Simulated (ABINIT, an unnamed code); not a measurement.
# CO2 (P4_2/mnm): one GW calculation in two programs, part 2 of 2

At matched settings, how closely do two programs agree for CO2 (P4_2/mnm)?

ABINIT 10.8.3 and the unnamed code; LDA and many-body steps on it, plane waves. Known limits of the many-body steps: not at the basis limit; coarse k mesh.

So far. Step 3 (Screening, 2×2×2 mesh, 71 bands, screening to 114.3 eV): Local fields lower ε∞ by 17 %. On a Γ-centred mesh this coarse the value itself is usually too large, while a short band sum pulls it down. Step 4 (ABINIT, norm-conserving, Godby-Needs plasmon pole): The gap on the mesh goes from 6.32 eV to 10.14 eV, a correction of +3.81 eV.

### 6. ABINIT, norm-conserving, contour deformation

This step: G0W0 on LDA, plane waves, norm-conserving pseudopotentials.

run.abi

```
acell 3*1.0 Angstrom
rprim 
  4.227212790000 0.000000000000 0.000000000000
  0.000000000000 4.227212790000 0.000000000000
  0.000000000000 0.000000000000 4.687771590000
ntypat 2
znucl 6 8
natom 6
typat 1 1 2 2 2 2
xred 
  0.500000000000 0.500000000000 0.500000000000
  0.000000000000 0.000000000000 0.000000000000
  0.304826860000 0.695173140000 0.500000000000
  0.695173140000 0.304826860000 0.500000000000
  0.195173140000 0.195173140000 0.000000000000
  0.804826860000 0.804826860000 0.000000000000
pp_dirpath "pseudos"
pseudos "C.upf, O.upf"
ecut 37
ngkpt 2 2 2
nshiftk 1
shiftk 0 0 0
kptopt 1
chksymbreak 0
istwfk *1
occopt 1
irdwfk 1
optdriver 4
nband 71
gwcalctyp 2
ecutsigx 37
symsigma 1
nkptgw 2
kptgw 
  0.5000000000 0.5000000000 0.5000000000
  0.0000000000 0.0000000000 0.0000000000
bdgw 
  15 18
  15 18
ecuteps 4.2
irdscr 1
indata_prefix "in"
outdata_prefix "out"
tmpdata_prefix "tmp"
```

Launch:

```console
$ OMP_NUM_THREADS=1 mpirun -n 4 abinit run.abi > log
```

Numbers of over 12 decimals in the logs are rounded to 6 here.

Log:

```text
.Version 10.8.3 of ABINIT. v10.8.2 released Aug 2026.

 Symmetries : space group P4_2/m n m (#136); Bravais tP (primitive tetrag.)
[... echo of the input left out ...]
== DATASET  1 ==================================================================
-   mpi_nproc: 4, omp_nthreads: 1 (-1 if OMP is not activated)

--- !DatasetInfo
iteration_state: {dtset: 1, }
dimensions: {natom: 6, nkpt: 6, mband: 71, nsppol: 1, nspinor: 1, nspden: 1, mpw: 6088, }
cutoff_energies: {ecut:  37.0, pawecutdg:  -1.0, }
electrons: {nelect:   3.20000000E+01, charge:   0.00000000E+00, occopt:   1.00000000E+00, tsmear:   1.00000000E-02, }

 SIGMA: Calculation of the GW corrections

 Based on a program developped by R.W. Godby, V. Olevano, G. Onida, and L. Reining.
 Incorporated in ABINIT by V. Olevano, G.-M. Rignanese, and M. Torrent.
.Using double precision arithmetic ; gwpc =  8

[... cell and pseudopotentials left out ...]
--------------------------------------------------------------------------------

 ==== K-mesh for the wavefunctions ====
 Number of points in the irreducible wedge :     6
[... list of points left out ...]
 Together with 16 symmetry operations and time-reversal symmetry
 yields     8 points in the full Brillouin Zone.

 ==== Q-mesh for screening function ====
 Number of points in the irreducible wedge :     6
[... list of points left out ...]
 Together with 16 symmetry operations and time-reversal symmetry
 yields     8 points in the full Brillouin Zone.

 vcoul_init : cutoff-mode = AUXILIARY_FUNCTION
 q-points for optical limit:   1
     1)      0.000010    0.000020    0.000030
 setmesh: FFT mesh size selected  =    48x   48x   54
          total number of points  =       124416

 Number of electrons calculated from density =   32.0000; Expected =   32.0000
[...]
number of omega for Sigma on real axis              0
 max omega for Sigma on real axis  [eV]           0.00
 zcut for avoiding poles [eV]                     0.10

 EPSILON^-1 parameters (SCR file):
 dimension of the eps^-1 matrix on file            237
 dimension of the eps^-1 matrix used               237
 number of plane-waves for wavefunctions          6085
 number of bands                                    71
 number of q-points in IBZ                           6
 number of frequencies                              24
 number of real frequencies                         16
 number of imag frequencies                          8

 matrix elements of self-energy operator (all in [eV])

 Perturbative Calculation

--- !SelfEnergy_ee
iteration_state: {dtset: 1, }
kpoint     : [   0.500,    0.500,    0.500, ]
spin       : 1
KS_gap     :    7.549
QP_gap     :   12.628
Delta_QP_KS:    5.078
data: !SigmaeeData |
     Band     E0 <VxcDFT>   SigX SigC(E0)      Z dSigC/dE  Sig(E)    E-E0       E
       15  -3.443 -19.940 -25.029   3.187   0.816  -0.225 -21.493  -1.553  -4.995
       15   0.000   0.000   0.000   0.000   0.000   0.000   0.000   0.000   0.000
       16  -3.443 -19.940 -25.029   3.187   0.816  -0.225 -21.493  -1.553  -4.995
[...]
--- !SelfEnergy_ee
iteration_state: {dtset: 1, }
kpoint     : [   0.000,    0.000,    0.000, ]
spin       : 1
KS_gap     :    6.811
QP_gap     :   10.685
Delta_QP_KS:    3.874
data: !SigmaeeData |
     Band     E0 <VxcDFT>   SigX SigC(E0)      Z dSigC/dE  Sig(E)    E-E0       E
[...]
18   3.900 -16.175 -10.078  -1.754   0.844  -0.184 -12.509   3.666   7.566
       18   0.000   0.000   0.000  -0.000   0.000   0.000  -0.000  -0.000  -0.000

== END DATASET(S) ==============================================================
================================================================================

 -outvars: echo values of variables after computation  --------
           etotal      0.0000000000E+00
            nband          71
             nkpt           6
          spgroup         136
 [... the other variables as echoed above ...]

 Calculation completed.
```

Numbers from this step:

* G0W0 gap on the points computed: 10.13 eV
* starting gap on the mesh: 6.325 eV
* k of the valence top: 0.5, 0.5, 0.5
* k of the conduction bottom: 0, 0, 0
* Z at the valence top: 0.816
* Z at the conduction bottom: 0.881
* least direct G0W0 gap on the computed points: 10.68 eV

Against G0W0 in ABINIT (2×2×2 mesh, 71 bands, screening to 114.3 eV, Godby-Needs plasmon pole), the gap moves by −0.003 eV.

### 7. The unnamed code, norm-conserving, Godby-Needs plasmon pole

This step: unnamed code; G0W0 on LDA, plane waves, norm-conserving pseudopotentials.

G0W0 replaces the xc potential by the self-energy, built once from these orbitals. Only a window of levels is corrected, while the sums run over the empty bands that the input names.

input.yaml

```yaml
crystal:
  lattice:
    - [4.22721279, 0.0, 0.0]
    - [0.0, 4.22721279, 0.0]
    - [0.0, 0.0, 4.68777159]
  atoms:
    - { symbol: C, position: [0.5, 0.5, 0.5] }
    - { symbol: C, position: [0.0, 0.0, 0.0] }
    - { symbol: O, position: [0.30482686, 0.69517314, 0.5] }
    - { symbol: O, position: [0.69517314, 0.30482686, 0.5] }
    - { symbol: O, position: [0.19517314, 0.19517314, 0.0] }
    - { symbol: O, position: [0.80482686, 0.80482686, 0.0] }
kpoints:
  mp_grid: { grid: [2, 2, 2] }
hamiltonian:
  xc: lda
  pseudopotentials: { kind: nc, accuracy: standard }
scf:
  occupations: { method: fixed }
gw:
  n_empty_bands: 55
  ecut_chi: 114.29
  qp_bands: [v2, c2]
  qp_kpoints: [[0.5, 0.5, 0.5], [0.0, 0.0, 0.0]]
  screening: { model: godby_needs }
  pair_densities: pseudo
  plasmon_pole_fit_frequency: 22.9506
basis:
  ecutwfc: 1006.82
```

Launch:

```console
$ dft run input.yaml --threads 4 --pin off --max-ram 5529MiB --backend cpu --events-out ev --progress --plain --runs-dir out
```

Log:

```text
Warning: basis.ecutwfc = 1006.82 eV is below the records' recommended 1142.878222 eV, and the density's cutoff is lower with it unless basis.ecutrho_ratio is high enough to keep the records' density cutoff: compare with a run at a higher cutoff
Engine: dft, aarch64-unknown-linux-gnu
Pseudopotentials: kind: nc
Pseudopotential: C, nc, valence charge 4, recommended cutoff 1115.666836 eV (normal), C.nc.paw (PseudoDojo's, or run here from an input of PseudoDojo's; its table is named by hamiltonian.pseudopotentials.accuracy)
Pseudopotential: O, nc, valence charge 6, recommended cutoff 1142.878222 eV (normal), O.nc.paw (PseudoDojo's, or run here from an input of PseudoDojo's; its table is named by hamiltonian.pseudopotentials.accuracy)
Functional definition: SPW92
  exchange = slater_x
  correlation = pw_c
Crystal: 6 atoms, lattice volume = 83.767 Å³
Basis set: ecut = 1006.82 eV, 6085 PW (Γ)
Bands: 22, of which v1, the nominal top of the filled ones, is band 16 counted from 1 (15 counted from 0)
Symmetry: 16 space group operations
Space group: P42/mnm (ITA 136), of the structure as read, at distance tolerance 4.4e-5 Å
k-points: 6 of 8
Non-local potential: C, projectors of the file, l = 0: 2, l = 1: 2
Non-local potential: O, projectors of the file, l = 0: 2, l = 1: 2, l = 2: 1
Initial density: superposition of atomic densities (chi_scale 0.1, normalization cell, long waves kept (reshape's long-wave potential 0.02 eV rms))
Initial wavefunctions: pseudopotential atomic-orbital guess
Functional: x = slater, c = lda
SCF iter   1: F=—  HF=-2125.458540 eV  |F-HF|=—  |Δ(HF+E_count)|=         —  Δρ=1.05e-1  dr2=5.99e0  ethr=3.10e-3  ⟨swp⟩=4.0  Hψ=690  notcnv=0  defer=16
preconditioner: auto → Resta (q_TF=auto, 2.324 Å⁻¹)  ε∞=2.9  [insulator: Δε(μ)=7.528 eV  Ē_g=16.457 eV  n_scr=18 (ndim 8)  ℏωp=23.0 eV  f_vac=0.043  ε∞_Penn≈2.9]
SCF iter   2: F=—  HF=-2123.515349 eV  |F-HF|=—  |Δ(HF+E_count)|=    1.94e0  Δρ=4.47e-2  dr2=8.15e-1  ethr=3.10e-3  ⟨swp⟩=3.0  Hψ=329  notcnv=0  defer=12
SCF iter   3: F=—  HF=-2123.235528 eV  |F-HF|=—  |Δ(HF+E_count)|=   2.80e-1  Δρ=1.62e-2  dr2=1.58e-1  ethr=2.55e-3  ⟨swp⟩=3.0  Hψ=228  notcnv=0  defer=16
SCF iter   4: F=—  HF=-2123.194812 eV  |F-HF|=—  |Δ(HF+E_count)|=   4.07e-2  Δρ=3.90e-3  dr2=6.77e-3  ethr=4.95e-4  ⟨swp⟩=2.2  Hψ=246  notcnv=0  defer=24
SCF iter   5: F=—  HF=-2123.195237 eV  |F-HF|=—  |Δ(HF+E_count)|=   4.25e-4  Δρ=6.04e-4  dr2=3.44e-4  ethr=2.11e-5  ⟨swp⟩=2.5  Hψ=244  notcnv=0  defer=24
SCF iter   6: F=—  HF=-2123.195277 eV  |F-HF|=—  |Δ(HF+E_count)|=   4.00e-5  Δρ=2.47e-4  dr2=3.26e-5  ethr=1.08e-6  ⟨swp⟩=2.0  Hψ=229  notcnv=0  defer=24
SCF iter   7: F=—  HF=-2123.195274 eV  |F-HF|=—  |Δ(HF+E_count)|=   2.59e-6  Δρ=4.19e-5  dr2=1.01e-6  ethr=1.02e-7  ⟨swp⟩=2.3  Hψ=225  notcnv=0  defer=17
SCF iter   8: F=-2123.195274 eV  HF=-2123.195274 eV  |F-HF|=3.14e-9  |Δ(HF+E_count)|=   2.45e-7  Δρ=5.78e-6  dr2=2.15e-8  ethr=3.13e-10  ⟨swp⟩=10.2  Hψ=591  notcnv=0
SCF 1 converged in 8 iterations: F = -2123.195274 eV  dr2 = 2.15e-8
NSCF: frozen V_eff on 6 k-points
G₀W₀ screening: q 1/6
[... further progress lines ...]
SCF converged after 8 iterations
Free energy (F): -2123.195274 eV
Harris-Foulkes:  -2123.195274 eV  (|F-HF|=3.14e-9)
Internal energy: -2123.195274 eV  (E = F + TS)
E sigma→0 (E₀):  -2123.195274 eV
Fermi energy:    -1.815548 eV
--- Per-component energies (eV) ---
  E_band       = -292.305190
  E_kinetic    = 1417.166030
  E_local      = -2312.280563  (includes V_loc(G=0)·N_el)
  E_nonlocal   = -304.684999
  E_hartree    = 765.013968
  E_xc         = -556.042966
  E_vxc        = -622.539235  (∫ρ·V_xc dr)
  E_ewald      = -1132.366744
  E_smearing   = -0.000000  (= −TS)
  E_closure    = 0.000000  (closes the sum)
  Σ components = -2123.195274   (vs F -2123.195274, Δ=0.00e0)
--- Band table (eV; the first three rows and the last of 6) ---
  k-point 0: bands = [... 12 lower, -3.2615, -2.3790, -2.3012, -2.3012, 4.5087, 5.5274, 5.9656, 5.9656, ... 2 higher]
  k-point 1: bands = [... 12 lower, -2.8387, -2.8387, -2.3006, -2.3006, 5.8876, 5.8876, 6.1087, 6.1087, ... 2 higher]
  k-point 2: bands = [... 12 lower, -2.3630, -2.3630, -2.3117, -2.3117, 6.1526, 6.1526, 6.2629, 6.2629, ... 2 higher]
  k-point 5: bands = [... 12 lower, -2.3410, -2.3410, -1.8155, -1.8155, 5.7335, 5.7335, 6.4206, 6.4206, ... 2 higher]
--- G₀W₀: ω_p = 22.9506 eV, 8 q-points, 55 empty bands' worth ---
  eigenvalues of the whole cell's RPA ε∞ on this k-mesh (on a slab, of 1 + 4πα/V) = 1.7248, 2.1067, 2.1067; static W/v taken at q = 0 is 0.501939
  GN-PPA: 134112/446265 pairs with Re ω̃² < 0 across q-mesh
  bands read: the sum over 71 bands ends inside a degenerate multiplet in 5 slots, whose members it reads at an even weight; the widest, k=1: bands 71 to 72 (counted from 1) at 1/2 each
    ik  band        ε_KS         Σx   Σc(E_QP)       V_xc       Z   E_QP_lin       E_QP  E_QP is
     0    15     -2.3012   -24.9543     3.8127   -19.2970  0.8218    -4.1627    -4.1458  root
     0    16     -2.3012   -24.9543     3.8127   -19.2970  0.8218    -4.1627    -4.1458  root
     0    17      4.5087    -5.5944    -3.0352   -10.6979  0.8796     6.5946     6.5770  root
     0    18      5.5274   -10.0812    -2.6279   -16.1755  0.8455     9.0432     8.9938  root
     5    15     -1.8155   -25.5130     3.7945   -19.9402  0.8207    -3.6079    -3.5938  root
     5    16     -1.8155   -25.5130     3.7945   -19.9402  0.8207    -3.6079    -3.5938  root
     5    17      5.7335    -9.2400    -2.8216   -15.3879  0.8502     9.1075     9.0597  root
     5    18      5.7335    -9.2400    -2.8216   -15.3879  0.8502     9.1075     9.0597  root
```

The job ended after 2.9 s (4 threads; peak memory 0.48 GiB).

This step gave:

```
G0W0 gap on the points computed : 10.17 eV
starting gap on the mesh        : 6.324 eV
Z at the valence top            : 0.8207
Z at the conduction bottom      : 0.8796
k of the valence top            : -0.5, -0.5, -0.5
k of the conduction bottom      : 0, 0, 0
gap by the linearised equation  : 10.20 eV
```

Against G0W0 in ABINIT (2×2×2 mesh, 71 bands, screening to 114.3 eV, Godby-Needs plasmon pole), the gap moves by +0.033 eV.

### 8. The unnamed code, PAW, contour deformation

This step: G0W0 on LDA, plane waves, PAW.

Changes to input.yaml since step 7:

```diff
@@ -16,3 +16,2 @@
   xc: lda
-  pseudopotentials: { kind: nc, accuracy: standard }
 scf:
@@ -24,6 +23,2 @@
   qp_kpoints: [[0.5, 0.5, 0.5], [0.0, 0.0, 0.0]]
-  screening: { model: godby_needs }
-  pair_densities: pseudo
-  plasmon_pole_fit_frequency: 22.9506
-basis:
-  ecutwfc: 1006.82
+  screening: { model: contour_deformation }
```

Log:

```text
[...]
Crystal: 6 atoms, lattice volume = 83.767 Å³
Basis set: ecut = 420 eV, 1643 PW (Γ)
Bands: 22, of which v1, the nominal top of the filled ones, is band 16 counted from 1 (15 counted from 0)
Symmetry: 16 space group operations
[...]
k-points: 6 of 8
[...]
SCF iter   1: F=—  HF=-2704.017225 eV  |F-HF|=—  |Δ(HF+E_count)|=         —  Δρ=1.39e-2  dr2=1.30e-1  ethr=1.77e-3  ⟨swp⟩=4.3  Hψ=548  notcnv=0  defer=13
[...]
SCF iter   6: F=-2703.981533 eV  HF=-2703.981533 eV  |F-HF|=3.01e-8  |Δ(HF+E_count)|=   3.06e-6  Δρ=8.78e-6  dr2=6.92e-8  ethr=3.13e-10  ⟨swp⟩=7.0  Hψ=567  notcnv=0
SCF 1 converged in 6 iterations: F = -2703.981533 eV  dr2 = 6.92e-8
[...]
NSCF: frozen V_eff on 6 k-points
G₀W₀ screening: q 1/6
[... further progress lines ...]
SCF converged after 6 iterations
Free energy (F): -2703.981533 eV
[...]
Internal energy: -2703.981533 eV  (E = F + TS)
E sigma→0 (E₀):  -2703.981533 eV
Fermi energy:    -1.816656 eV
[...]
--- Band table (eV; the first three rows and the last of 6) ---
  k-point 0: bands = [... 12 lower, -3.2678, -2.3825, -2.3041, -2.3041, 4.4732, 5.5293, 5.9676, 5.9676, ... 2 higher]
  k-point 1: bands = [... 12 lower, -2.8427, -2.8427, -2.3023, -2.3023, 5.8787, 5.8787, 6.1139, 6.1139, ... 2 higher]
  k-point 2: bands = [... 12 lower, -2.3668, -2.3668, -2.3130, -2.3130, 6.1511, 6.1511, 6.2637, 6.2637, ... 2 higher]
  k-point 5: bands = [... 12 lower, -2.3431, -2.3431, -1.8167, -1.8167, 5.7309, 5.7309, 6.4199, 6.4199, ... 2 higher]
--- G₀W₀: contour deformation, 5 samples at zero and on the imaginary axis and 0 off it, 8 q-points, 55 empty bands' worth ---
[...]
0    15     -2.3041   -25.7731     3.7651   -20.4269  0.8122    -3.9050    -3.8852  root
     0    16     -2.3041   -25.7731     3.7651   -20.4269  0.8122    -3.9050    -3.8852  root
     0    17      4.4732    -6.3059    -3.0438   -11.5350  0.8763     6.6860     6.6586  root
     0    18      5.5293   -10.9374    -2.7704   -17.3903  0.8394     9.3043     9.2117  root
     5    15     -1.8167   -26.3929     3.7415   -21.1472  0.8123    -3.3379    -3.3208  root
     5    16     -1.8167   -26.3929     3.7415   -21.1472  0.8123    -3.3379    -3.3208  root
     5    17      5.7309   -10.0716    -2.9454   -16.5437  0.8443     9.3439     9.2576  root
     5    18      5.7309   -10.0716    -2.9454   -16.5437  0.8443     9.3439     9.2576  root
```

Elapsed: 1.4 s, on 4 threads; peak memory 0.32 GiB.

This step gave:

```
G0W0 gap on the points computed : 9.979 eV
starting gap on the mesh        : 6.290 eV
Z at the valence top            : 0.8123
Z at the conduction bottom      : 0.8763
k of the valence top            : -0.5, -0.5, -0.5
k of the conduction bottom      : 0, 0, 0
gap by the linearised equation  : 10.02 eV
```

Against G0W0 in ABINIT (2×2×2 mesh, 71 bands, screening to 114.3 eV, contour deformation), the gap moves by −0.156 eV.

### 9. The unnamed code, norm-conserving, contour deformation

This step: G0W0 on LDA, plane waves, norm-conserving pseudopotentials.

Changes to input.yaml since step 8:

```diff
@@ -16,2 +16,3 @@
   xc: lda
+  pseudopotentials: { kind: nc, accuracy: standard }
 scf:
@@ -24 +25,4 @@
   screening: { model: contour_deformation }
+  pair_densities: pseudo
+basis:
+  ecutwfc: 1006.82
```

Log:

```text
[...]
Crystal: 6 atoms, lattice volume = 83.767 Å³
Basis set: ecut = 1006.82 eV, 6085 PW (Γ)
Bands: 22, of which v1, the nominal top of the filled ones, is band 16 counted from 1 (15 counted from 0)
Symmetry: 16 space group operations
[...]
k-points: 6 of 8
[...]
0    17      4.5087    -5.5944    -3.0407   -10.6979  0.8755     6.5958     6.5715  root
     0    18      5.5274   -10.0812    -2.6865   -16.1755  0.8399     9.0119     8.9353  root
     5    15     -1.8155   -25.5130     3.8041   -19.9402  0.8132    -3.6084    -3.5843  root
     5    16     -1.8155   -25.5130     3.8041   -19.9402  0.8132    -3.6084    -3.5843  root
     5    17      5.7335    -9.2400    -2.8742   -15.3879  0.8445     9.0794     9.0071  root
     5    18      5.7335    -9.2400    -2.8742   -15.3879  0.8445     9.0794     9.0071  root
[key lines of the parts left out:]
SCF converged after 8 iterations
Free energy (F): -2123.195274 eV
Fermi energy:    -1.815548 eV
```

Run time: 2.8 s. Hardware: 4 threads; peak memory 0.48 GiB; 10 s of CPU time.

Numbers from this step:

```yaml
g0w0_gap_on_the_points_computed: 10.16 eV
starting_gap_on_the_mesh: 6.324 eV
k_of_the_valence_top: -0.5, -0.5, -0.5
k_of_the_conduction_bottom: 0, 0, 0
gap_by_the_linearised_equation: 10.20 eV
```

Against G0W0 in ABINIT (2×2×2 mesh, 71 bands, screening to 114.3 eV, contour deformation), the gap moves by +0.021 eV.

### 10. Side by side

Times are wall times on the hardware named with each run, good to a factor of about two.

```csv
run,mesh,bands,screening cutoff (eV),DFT gap (eV),gap on the mesh (eV),direct (eV),ε∞ used,time
"ABINIT, norm-conserving, Godby-Needs plasmon pole",2×2×2,71,114.3,6.325,10.138,10.691,1.88,-
"ABINIT, norm-conserving, contour deformation",2×2×2,71,114.3,6.325,10.135,10.685,1.88,-
"unnamed code, norm-conserving, Godby-Needs plasmon pole",2×2×2,71,114.29,6.324,10.171,-,1.98,2.9 s
"unnamed code, PAW, contour deformation",2×2×2,71,114.29,6.290,9.979,-,1.98,1.4 s
"unnamed code, norm-conserving, contour deformation",2×2×2,71,114.29,6.324,10.156,-,1.98,2.8 s
```

### 11. Results

```json
{
  "ABINIT, norm-conserving, Godby-Needs plasmon pole": "10.138 eV",
  "ABINIT, norm-conserving, contour deformation": "10.135 eV",
  "unnamed code, norm-conserving, Godby-Needs plasmon pole": "10.171 eV",
  "unnamed code, PAW, contour deformation": "9.979 eV",
  "unnamed code, norm-conserving, contour deformation": "10.156 eV",
  "known limits": "not at the basis limit; coarse k mesh"
}
```

In words: unnamed code, norm-conserving, Godby-Needs plasmon pole lies +0.033 eV from ABINIT, norm-conserving, Godby-Needs plasmon pole; the starts differ by −0.0004 eV and the shifts by +0.033 eV. The unnamed code solves the quasiparticle equation for its root while ABINIT linearises it; linearised, the unnamed code gives 10.203 eV, +0.065 eV from ABINIT. The unnamed code, PAW, contour deformation lies −0.156 eV from ABINIT, norm-conserving, contour deformation; the starts differ by −0.035 eV and the shifts by −0.121 eV. The unnamed code solves the quasiparticle equation for its root while ABINIT linearises it; linearised, the unnamed code gives 10.024 eV, −0.111 eV from ABINIT. The unnamed code, norm-conserving, contour deformation lies +0.021 eV from ABINIT, norm-conserving, contour deformation; the starts differ by −0.0004 eV and the shifts by +0.021 eV. The unnamed code solves the quasiparticle equation for its root while ABINIT linearises it; linearised, the unnamed code gives 10.204 eV, +0.069 eV from ABINIT. Rows with PAW differ in potentials and in the treatment of core-valence exchange; only pairs with norm-conserving files and the same frequency model test the programs themselves. The unnamed code builds its density on the GW mesh itself and its time holds the whole chain; ABINIT read a density from a denser mesh. Bands and cutoff are finite, so the gap is not at the basis limit. The miss can reach some tenths of an eV and take either sign; the mesh is an error of its own. In the G0W0 runs levels were corrected at 2 k points alone, so a gap called «on the mesh» is the least over those, and an edge elsewhere would be missed. Mesh or cutoff lie under what a gap needs, so these runs test behaviour and cost; their gaps are not to be quoted. The 2×2×2 mesh is coarse for this cell (its supercell is 8 Å along the shortest edge). The RPA ε∞ on it, from the LDA start, is 1.72 and 2.11; such meshes misread the long-range screening, most where the gap is narrow.

[Paths, hosts, dates, memory and timing lines, banners, echoed tables and standing remarks are left out of the program output.]

[Logs are printed without paths, hosts, clocks, repeated set-up lines and the standing remarks that a program may print on its own settings, such as how far it seeks lower states.]

[Runs of the session that timed out or met a known fault of the program may be left out.]

[Hosts, paths, dates, database ids (printed as entryN), source tags and the programs' standing remarks are cut or masked in the printed files.]

[G0W0 gaps are taken among the corrected bands and points alone; a level outside them can change the order at an edge.]

[Where the unnamed code stands beside ABINIT at settings called matched, ABINIT's density can come from a denser mesh and the files from another edition; pairs whose starting gaps differed by over 0.03 eV were left out, so agreement reads better than it is.]
